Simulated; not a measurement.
**Quasiparticle gap of TlBr (Pm-3m)**

How far does one-shot GW move the PBE gap of TlBr (Pm-3m)?

Program: an electronic-structure code. Level of theory: PBE, then G0W0 on it, plane waves, PAW. Results are calculated unless marked as measured.

## 1. Starting point

It takes space group Pm-3m (No. 221, cubic). Conventional cell: a = 3.980 Å, b = 3.980 Å, c = 3.980 Å, α = 90.00°, β = 90.00°, γ = 90.00°. Nearest to Tl lie 8 Br at 3.45 Å. Nearest to Br lie 8 Tl at 3.45 Å. Farther neighbours and most contacts between anions are not listed.

Structure file:

```cif
data_structure
_symmetry_space_group_name_H-M 'Pm-3m'
_symmetry_Int_Tables_number 221
_cell_length_a 3.9800
_cell_length_b 3.9800
_cell_length_c 3.9800
_cell_angle_alpha 90.000
_cell_angle_beta 90.000
_cell_angle_gamma 90.000
_cell_volume 63.04
loop_
_atom_site_label
_atom_site_type_symbol
_atom_site_symmetry_multiplicity
_atom_site_Wyckoff_symbol
_atom_site_fract_x
_atom_site_fract_y
_atom_site_fract_z
_atom_site_occupancy
Tl1 Tl 1 a 0.00000 0.00000 0.00000 1
Br1 Br 1 b 0.50000 0.50000 0.50000 1
```

The cell and positions come from the Crystallography Open Database and are kept as given unless a step says otherwise. Spin-orbit coupling is left out unless a step names it.

## 2. The PBE band structure

Levels along a band path and on the mesh show where this functional puts the band edges.

This step: DFT, PBE, plane waves, PAW; PAW set soft_1.

Input file input.yaml:

```yaml
crystal:
  lattice:
    - [3.98, 0.0, 0.0]
    - [0.0, 3.98, 0.0]
    - [0.0, 0.0, 3.98]
  atoms:
    - { symbol: Tl, position: [0.0, 0.0, 0.0] }
    - { symbol: Br, position: [0.5, 0.5, 0.5] }
kpoints:
  mp_grid: { grid: [6, 6, 6] }
  band_path:
    path:
      - [[0.0, 0.0, 0.0], [0.0, 0.5, 0.0], [0.5, 0.5, 0.0], [0.0, 0.0, 0.0], [0.5, 0.5, 0.5], [0.0, 0.5, 0.0]]
      - [[0.5, 0.5, 0.5], [0.5, 0.5, 0.0]]
    npoints: 10
hamiltonian:
  xc: pbe
  pseudopotentials: { kind: paw, paw: { folder: soft_1 } }
scf:
  occupations: { method: fermi_dirac, width: 0.02 }
  n_extra_bands: 4
output:
  eigenvalues: true
```

Started as:

```sh
dft run input.yaml --threads 24 --pin off --max-ram 82944MiB --backend cuda --events-out ev --progress --plain --runs-dir out --devices 1 --max-vram 78GiB
```

Numbers of over 12 decimals in the logs are rounded to 6 here.

What it wrote:

```text
scf.n_extra_bands = 4 over 10 filled bands (N_el = 20.0): the run solves 14 bands
GPUs: using 1 of 1 available (devices: 1).
Engine: dft, aarch64-unknown-linux-gnu
Pseudopotentials: kind: paw
Pseudopotential: Tl, paw, valence charge 13, recommended cutoff 420 eV (normal), soft_1/Tl.paw
Pseudopotential: Br, paw, valence charge 7, recommended cutoff 420 eV (normal), soft_1/Br.paw
Functional definition: PBE
  parameter kappa = 0.804
  parameter beta = 0.066725
  exchange = pbe_x(kappa = kappa, mu = beta*pi^2/3)
  correlation = pbe_c(beta = beta)
device memory: the entry about to start is reckoned to put 0.7 GiB on a device that reports 180.1 GiB free (of which the cap on the GPU budget leaves the run 78.0 GiB)
GPU FFT provider: cuFFT
GPU libraries: cuBLAS 13.8.1, cuFFT 12.4.0, cuSOLVER 12.3.2
GPU matrix products: emulated (plane waves: as basis.precision tells), large ones in fixed point in workspaces of 1.00 GiB
Crystal: 2 atoms, lattice volume = 63.045 Å³
Basis set: ecut = 420 eV, 1237 PW (Γ)
Bands: 14, of which v1, the nominal top of the filled ones, is band 10 counted from 1 (9 counted from 0)
Symmetry: 48 space group operations
Space group: Pm-3m (ITA 221), of the structure as read, at distance tolerance 4.0e-5 Å
k-points: 20 of 216
Non-local potential: Tl, projectors of the file, l = 0: 2, l = 1: 2, l = 2: 2, l = 3: 1
Non-local potential: Br, projectors of the file, l = 0: 2, l = 1: 2, l = 2: 2
PAW form: soft (Blöchl's): semilocal exchange-correlation on the pseudo side does not see the compensation charge
PAW one-centre angular grid: Tl, 590 points (default); XC on 64 Gauss nodes
PAW one-centre angular grid: Br, 110 points (default); XC on 64 Gauss nodes
Initial density: superposition of atomic densities (chi_scale 0.1, normalization cell, long waves kept (reshape's long-wave potential 0.00 eV rms))
Initial wavefunctions: pseudopotential atomic-orbital guess
GPU buffer pool allocated for 19683 grid points (all kernels)
GPU transforms: local potential and band sums: pruned to the plane-wave sphere, on 27×27×27
Functional: x = pbe(κ = 0.804, μ = 0.219515), c = pbe(β = 0.066725)
SCF iter   1: F=—  HF=-14231.575271 eV  |F-HF|=—  |Δ(HF+E_count)|=         —  Δρ=3.01e-2  dr2=1.07e0  ethr=3.10e-3  ⟨swp⟩=6.7  Hψ=1584  notcnv=0
preconditioner: auto → Resta (q_TF=auto, 2.253 Å⁻¹)  ε∞=3.4  [insulator: Δε(μ)=1.374 eV  Ē_g=13.526 eV  σ=0.020 eV  W_gap=1.00  n_scr=18 (ndim 8)  ℏωp=20.9 eV  f_vac=0.000  D(μ)=0.00/eV (n_scr^D=0)  ε∞_Penn≈3.4]
SCF iter   2: F=—  HF=-14231.212460 eV  |F-HF|=—  |Δ(HF+E_count)|=   3.63e-1  Δρ=9.30e-3  dr2=9.54e-2  ethr=3.10e-3  ⟨swp⟩=3.3  Hψ=706  notcnv=0
SCF iter   3: F=—  HF=-14231.180260 eV  |F-HF|=—  |Δ(HF+E_count)|=   3.22e-2  Δρ=3.43e-3  dr2=7.26e-3  ethr=4.77e-4  ⟨swp⟩=3.0  Hψ=677  notcnv=0
SCF iter   4: F=—  HF=-14231.179321 eV  |F-HF|=—  |Δ(HF+E_count)|=   9.39e-4  Δρ=4.37e-4  dr2=1.67e-4  ethr=3.63e-5  ⟨swp⟩=2.9  Hψ=539  notcnv=0
SCF iter   5: F=—  HF=-14231.179431 eV  |F-HF|=—  |Δ(HF+E_count)|=   1.10e-4  Δρ=1.54e-4  dr2=1.10e-5  ethr=8.37e-7  ⟨swp⟩=2.0  Hψ=480  notcnv=0
SCF iter   6: F=—  HF=-14231.179442 eV  |F-HF|=—  |Δ(HF+E_count)|=   1.08e-5  Δρ=2.21e-5  dr2=2.88e-7  ethr=5.50e-8  ⟨swp⟩=2.0  Hψ=458  notcnv=0
SCF iter   7: F=-14231.179443 eV  HF=-14231.179443 eV  |F-HF|=8.90e-9  |Δ(HF+E_count)|=   7.17e-7  Δρ=3.23e-6  dr2=6.12e-9  ethr=5.00e-10  ⟨swp⟩=4.5  Hψ=1269  notcnv=0
SCF 1 converged in 7 iterations: F = -14231.179443 eV  dr2 = 6.12e-9
  greatest PAW one-centre occupation: 0.967 electrons in one spin orbital (limit 2), on the Tl atom at site 0 (counted from 0), in its partial waves of l = 2
device memory: the entry about to start is reckoned to put 0.9 GiB on a device that reports 182.5 GiB free (of which the cap on the GPU budget leaves the run 78.0 GiB)
NSCF: frozen V_eff on 62 k-points, pencils in batches of 32, up to order 64
SCF converged after 7 iterations
Free energy (F): -14231.179443 eV
Harris-Foulkes:  -14231.179443 eV  (|F-HF|=8.90e-9)
Internal energy: -14231.179443 eV  (E = F + TS)
E sigma→0 (E₀):  -14231.179443 eV
Fermi energy:    6.179902 eV
--- Per-component energies (eV) ---
  E_band       = -39.584952
  E_kinetic    = 396.590534
  E_local      = -1134.763632  (includes V_loc(G=0)·N_el)
  E_nonlocal   = 367.484214
  E_hartree    = 403.326451
  E_xc         = -383.823008
  E_vxc        = -232.893535  (∫ρ·V_xc dr)
  E_paw        = -12497.043328  (= ΣΔE_a)
  E_vpaw       = -242.656392  (= ΣTr[D̂ρ^β])
  E_aug_tail   = -0.000044  (compensation charges beyond the density's cutoff)
  E_ewald      = -1382.950630
  E_smearing   = -0.000000  (= −TS)
  E_closure    = -0.000000  (closes the sum)
  Σ components = -14231.179443   (vs F -14231.179443, Δ=0.00e0)
--- Band table (eV; the first three rows and the last of 20) ---
  k-point 0: bands = [... 6 lower, 0.6001, 3.9456, 3.9456, 3.9456, 12.2608, 12.2608, 12.4815, 12.4815]
  k-point 1: bands = [... 6 lower, 0.3705, 4.0603, 4.0603, 4.1041, 10.4581, 12.1086, 12.1086, 12.4324]
  k-point 2: bands = [... 6 lower, -0.0738, 4.3091, 4.3091, 4.6573, 8.2976, 11.3778, 11.3778, 12.8938]
  k-point 19: bands = [... 6 lower, 2.4955, 3.3283, 3.3283, 3.3283, 7.3948, 7.3948, 7.3948, 18.0597]
```

Elapsed: 2.2 s, on 1 × NVIDIA GB200 (shared by 2 runs) with 24 threads of Arm Neoverse V2, shared host; peak memory 1 GiB; 2 s of CPU time.

Numbers from this step:

```yaml
filled_bands: 10
gap: 1.862 eV
valence_top_at: X
conduction_bottom_at: X
least_direct_gap: 1.862 eV
```

Over mesh and path the gap is 1.862 eV, direct, at k = (0.000, 0.500, 0.000).

The electronic bands at the labelled points (eV, zero at the top of the highest nominally filled band):

| point | band 7 | band 8 | band 9 | band 10 | band 11 | band 12 | band 13 | band 14 |
| --- | --- | --- | --- | --- | --- | --- | --- | --- |
| Γ | -4.65 | -1.30 | -1.30 | -1.30 | 7.01 | 7.01 | 7.23 | 7.23 |
| halfway | -5.10 | -1.07 | -1.07 | -0.92 | 4.08 | 6.49 | 6.49 | 7.39 |
| X | -5.54 | -0.80 | -0.80 | 0.00 | 1.86 | 5.77 | 5.77 | 8.01 |
| halfway | -5.00 | -2.10 | -1.12 | -0.76 | 3.40 | 5.12 | 6.39 | 8.67 |
| M | -3.75 | -2.93 | -2.93 | -0.72 | 4.87 | 4.87 | 7.39 | 7.69 |
| halfway | -4.99 | -2.19 | -0.92 | -0.37 | 3.63 | 5.45 | 6.50 | 8.64 |
| Γ | -4.65 | -1.30 | -1.30 | -1.30 | 7.01 | 7.01 | 7.23 | 7.23 |
| halfway | -4.73 | -1.85 | -1.85 | -0.58 | 4.45 | 4.45 | 4.92 | 9.99 |
| R | -2.75 | -1.92 | -1.92 | -1.92 | 2.15 | 2.15 | 2.15 | 12.81 |
| halfway | -4.47 | -2.07 | -1.43 | -1.40 | 3.49 | 3.64 | 5.83 | 9.76 |
| X | -5.54 | -0.80 | -0.80 | 0.00 | 1.86 | 5.77 | 5.77 | 8.01 |
| jump to R | -2.75 | -1.92 | -1.92 | -1.92 | 2.15 | 2.15 | 2.15 | 12.81 |
| halfway | -3.34 | -2.50 | -2.50 | -1.38 | 3.42 | 3.42 | 4.13 | 9.70 |
| M | -3.75 | -2.93 | -2.93 | -0.72 | 4.87 | 4.87 | 7.39 | 7.69 |

The electronic bands as a text plot (rows in eV, shown from -8.0 to 7.1 only):

```
    6.8 |++++       ++   +++++++++++                  +         +
    6.1 | +  ++   ++           ++   +                + ++      +
    5.5 |  +   +++++       ++++     +++             +   ++    +
    4.9 |           +++++++    +     ++++++        +  ++        +
    4.3 |   +        ++  +    +         +  +         +       +++
    3.6 |    +      +     ++++           ++ +     ++++      ++
    3.0 |     +    +                       +     +++  +    ++
    2.4 |         +                         +++++++    +  ++
    1.7 |      +++                                      ++
    1.1 |
    0.5 |
   -0.1 |      ****          **      ***               ***
   -0.8 |   *********************   *   ***          *****    ***
   -1.4 |***      * *     *    ********    *       *****   ***
   -2.0 |          * *   *   **        ***************    ***
   -2.7 |           *********                ****         *  ****
   -3.3 |                                   *    **        ****
   -3.9 |             ***                  *       *           **
   -4.5 |***        **   **     *****   ***         **
   -5.2 |   ***   **       *****     ***              **
   -5.8 |      ***                                      **
   -6.4 |
   -7.1 |
   -7.7 |
         Γ      X      M          Γ            R        X|R     M
```

## 3. G0W0 on the 4×4×4 mesh

G0W0 replaces the xc potential by a self-energy built once from the orbitals of the start. Levels are corrected in the window of bands that the input names, at points of the mesh.

This step: G0W0 on PBE, plane waves, PAW; PAW set soft_1.

input.yaml, the sections that differ from step 2:

```yaml
kpoints:
  mp_grid: { grid: [4, 4, 4] }
scf:
  occupations: { method: fixed }
gw:
  n_empty_bands: 404
  ecut_chi: 200.0
  qp_bands: [v2, c2]
  qp_kpoints: band_edges
  screening: { model: contour_deformation }
# crystal, hamiltonian: as in step 2
# output: removed
```

What it wrote:

```text
GPUs: using 1 of 1 available (devices: 1).
[...]
GPU FFT provider: cuFFT
GPU libraries: cuBLAS 13.8.1, cuFFT 12.4.0, cuSOLVER 12.3.2
[...]
Crystal: 2 atoms, lattice volume = 63.045 Å³
Basis set: ecut = 420 eV, 1237 PW (Γ)
Bands: 14, of which v1, the nominal top of the filled ones, is band 10 counted from 1 (9 counted from 0)
Symmetry: 48 space group operations
[...]
k-points: 10 of 64
[...]
GPU buffer pool allocated for 19683 grid points (all kernels)
[...]
SCF iter   1: F=—  HF=-14231.555894 eV  |F-HF|=—  |Δ(HF+E_count)|=         —  Δρ=2.98e-2  dr2=1.04e0  ethr=3.10e-3  ⟨swp⟩=4.0  Hψ=651  notcnv=0  defer=10
[...]
SCF iter   7: F=-14231.168012 eV  HF=-14231.168012 eV  |F-HF|=8.70e-9  |Δ(HF+E_count)|=   5.17e-7  Δρ=3.69e-6  dr2=6.89e-9  ethr=5.00e-10  ⟨swp⟩=5.8  Hψ=643  notcnv=0
SCF 1 converged in 7 iterations: F = -14231.168012 eV  dr2 = 6.89e-9
[...]
NSCF: frozen V_eff on 10 k-points, pencils in batches of 32, up to order 56
the band table was solved once the SCF had ended and its energy, with any forces and stress, was formed, with the checks that follow a solve (871 applications of the Hamiltonian). They found nothing against the state; the energy, forces and stress were not computed again (output.eigenvalues in the input reference)
[...]
NSCF: frozen V_eff on 10 k-points
G₀W₀ screening: q 1/10
[... further progress lines ...]
SCF converged after 7 iterations
Free energy (F): -14231.168012 eV
[...]
Internal energy: -14231.168012 eV  (E = F + TS)
E sigma→0 (E₀):  -14231.168012 eV
Fermi energy:    5.256802 eV
[...]
--- Band table (eV; the first three rows and the last of 10) ---
  k-point 0: bands = [... 6 lower, 0.5985, 3.9569, 3.9569, 3.9569, 12.2652, 12.2652, 12.4815, 12.4815]
  k-point 1: bands = [... 6 lower, 0.1454, 4.1931, 4.1931, 4.3374, 9.3343, 11.7400, 11.7400, 12.6412]
  k-point 2: bands = [... 6 lower, -0.2869, 4.4580, 4.4580, 5.2568, 7.1120, 11.0190, 11.0190, 13.2640]
  k-point 9: bands = [... 6 lower, 2.4911, 3.3394, 3.3394, 3.3394, 7.3945, 7.3945, 7.3945, 18.0671]
--- G₀W₀: contour deformation, 7 samples at zero and on the imaginary axis and 1 off it, 64 q-points, 404 empty bands' worth ---
  eigenvalues of the whole cell's RPA ε∞ on this k-mesh (on a slab, of 1 + 4πα/V) = 6.5778, 6.5778, 6.5778; static W/v taken at q = 0 is 0.152026
  bands read: the sum over 414 bands ends inside a degenerate multiplet in 3 slots, whose members it reads at an even weight; the widest, k=6: bands 414 to 415 (counted from 1) at 1/2 each
  gw.qp_kpoints: band_edges: 4 of 10 stored k-points solved, in 1 pass; an edge of the gap read off the rows below is read off those points alone
    valence top: of the k-points left out ik 6 came nearest to being solved in a further pass, in band 10 (counted from 1, as in the quasiparticle table): it holds the edge there only if its correction is more favourable than any solved in that band by at least 0.543 eV; those differ by 0.048 eV
    conduction bottom: of the k-points left out ik 8 came nearest to being solved in a further pass, in band 12 (counted from 1, as in the quasiparticle table): it holds the edge there only if its correction is more favourable than any solved in that band by at least 1.556 eV; those differ by 0.227 eV
    ik  band        ε_KS         Σx   Σc(E_QP)       V_xc       Z   E_QP_lin       E_QP  E_QP is
     2     9      4.4580   -19.7109     2.5763   -16.1094  0.7323     3.3996     3.4327  root
     2    10      5.2568   -18.9958     1.2845   -16.6677  0.7598     4.1855     4.2133  root
     2    11      7.1120    -6.8242    -3.3356   -10.2417  0.8020     7.1940     7.1939  root
     2    12     11.0190    -6.5955    -4.1519   -11.0529  0.7733    11.3269    11.3245  root
     3     9      4.3413   -19.3973     2.6060   -15.7702  0.7306     3.2865     3.3201  root
     3    10      4.8888   -19.1583     1.7674   -16.3492  0.7499     3.8169     3.8471  root
     3    11      8.8762    -6.9018    -3.7324   -10.7996  0.7933     9.0421     9.0417  root
     3    12     10.6990    -8.4421    -4.1681   -12.8337  0.7589    10.9240    10.9225  root
     5     9      2.3279   -17.0061     3.1617   -12.8757  0.6931     1.3082     1.3593  root
     5    10      4.5420   -19.5856     2.5625   -16.0117  0.7319     3.4986     3.5306  root
     5    11     10.1259    -8.6348    -4.0384   -12.8899  0.7616    10.3439    10.3426  root
     5    12     10.1259    -8.6348    -4.0384   -12.8899  0.7616    10.3439    10.3426  root
     9     9      3.3394   -19.0122     2.9324   -15.0207  0.7157     2.2357     2.2802  root
     9    10      3.3394   -19.0122     2.9324   -15.0207  0.7157     2.2357     2.2802  root
     9    11      7.3945    -6.0888    -3.3796    -9.5470  0.8012     7.4734     7.4732  root
     9    12      7.3945    -6.0888    -3.3796    -9.5470  0.8012     7.4734     7.4732  root
```

Run time: 4.3 s. Hardware: 1 × NVIDIA GB200 (shared by 2 runs) with 24 threads; peak memory 1.5 GiB; 9.8 s of CPU time.

This step gave:

| Item | Value |
| --- | --- |
| bands summed | 414 |
| RPA ε∞ on this mesh (eigenvalues) | 6.578, 6.578, 6.578 |
| plane waves in the screening matrix | 437 |
| q-points in the mesh | 64 |
| G0W0 gap over the corrected points | 2.981 eV |
| k of the valence top | 0, 0, -0.5 |
| k of the conduction bottom | 0, 0, -0.5 |
| starting gap on the mesh | 1.855 eV |
| Z at the valence top | 0.7598 |
| Z at the conduction bottom | 0.8020 |
| least direct G0W0 gap over the corrected points | 2.981 eV |

Over 4 of 10 irreducible mesh points the G0W0 gap is 2.981 eV, direct, at k = (0.000, 0.000, -0.500). The PBE gap of this run on the mesh is 1.855 eV. The two states that bound the G0W0 gap lie that far apart at the start, so the correction of the gap is 2.981 − 1.855 = +1.126 eV. The start of this run differs from the step before in mesh (6×6×6 and 4×4×4).

Labels follow the order of the start: v1 is the top filled band, c1 the lowest empty one; levels that stay degenerate share a row, the window can cut a multiplet, doubted levels are not marked in this list, bands outside the window were not corrected, and the list may be a part of the corrected levels. The levels before and after the correction (eV, zero at the valence-band top of each column):

|  | conduction bottom | valence top |
| --- | --- | --- |
| Kohn-Sham | 1.86 | 0.00 |
| G0W0 | 2.98 | 0.00 |

|  | level | occupation | energy (eV) |
| --- | --- | --- | --- |
| Kohn-Sham | (0 0 -0.5) v2 | 2 | -0.799 |
| Kohn-Sham | (0 0 -0.5) v1 | 2 | 0.000 |
| Kohn-Sham | (0 0 -0.5) c1 | 0 | 1.855 |
| Kohn-Sham | (0 0 -0.5) c2 | 0 | 5.762 |
| G0W0 | (0 0 -0.5) v2 | 2 | -0.781 |
| G0W0 | (0 0 -0.5) v1 | 2 | 0.000 |
| G0W0 | (0 0 -0.5) c1 | 0 | 2.981 |
| G0W0 | (0 0 -0.5) c2 | 0 | 7.111 |

The parts of the quasiparticle energy for the two states that bound the G0W0 gap, in eV on the run's own scale (QP = start + Σx + Σc − Vxc, with Σc at the quasiparticle energy):

| edge | k | band | start | Σx | Σc | Vxc | Z | QP |
| --- | --- | --- | --- | --- | --- | --- | --- | --- |
| valence top | (0.000, 0.000, -0.500) | 10 | 5.257 | −18.996 | 1.284 | −16.668 | 0.760 | 4.213 |
| conduction bottom | (0.000, 0.000, -0.500) | 11 | 7.112 | −6.824 | −3.336 | −10.242 | 0.802 | 7.194 |

(Continued in part 2 of 2.)

[Paths, hosts, dates, memory and timing lines, banners, echoed tables and standing remarks are left out of the program output.]

[Logs are printed without paths, hosts, clocks, repeated set-up lines and the standing remarks that a program may print on its own settings, such as how far it seeks lower states.]

[Runs of the session that timed out or met a known fault of the program may be left out.]

[Cells called generated may have been cut or substituted from an entry of the Crystallography Open Database or the Materials Project.]

[Hosts, paths, dates, database ids (printed as entryN), source tags and the programs' standing remarks are cut or masked in the printed files.]

[Where an RPA ε∞ is given, it is that of the G0W0 mesh and is not shown converged in it. Names of k-points follow the symmetry that the program found, which can be lower than the space group named. Band edges on a path are those of the sampled points; other points can move an edge, and change direct to indirect where valleys lie close.]

[Hybrid gaps are those of their k-mesh and are not shown converged in it.]
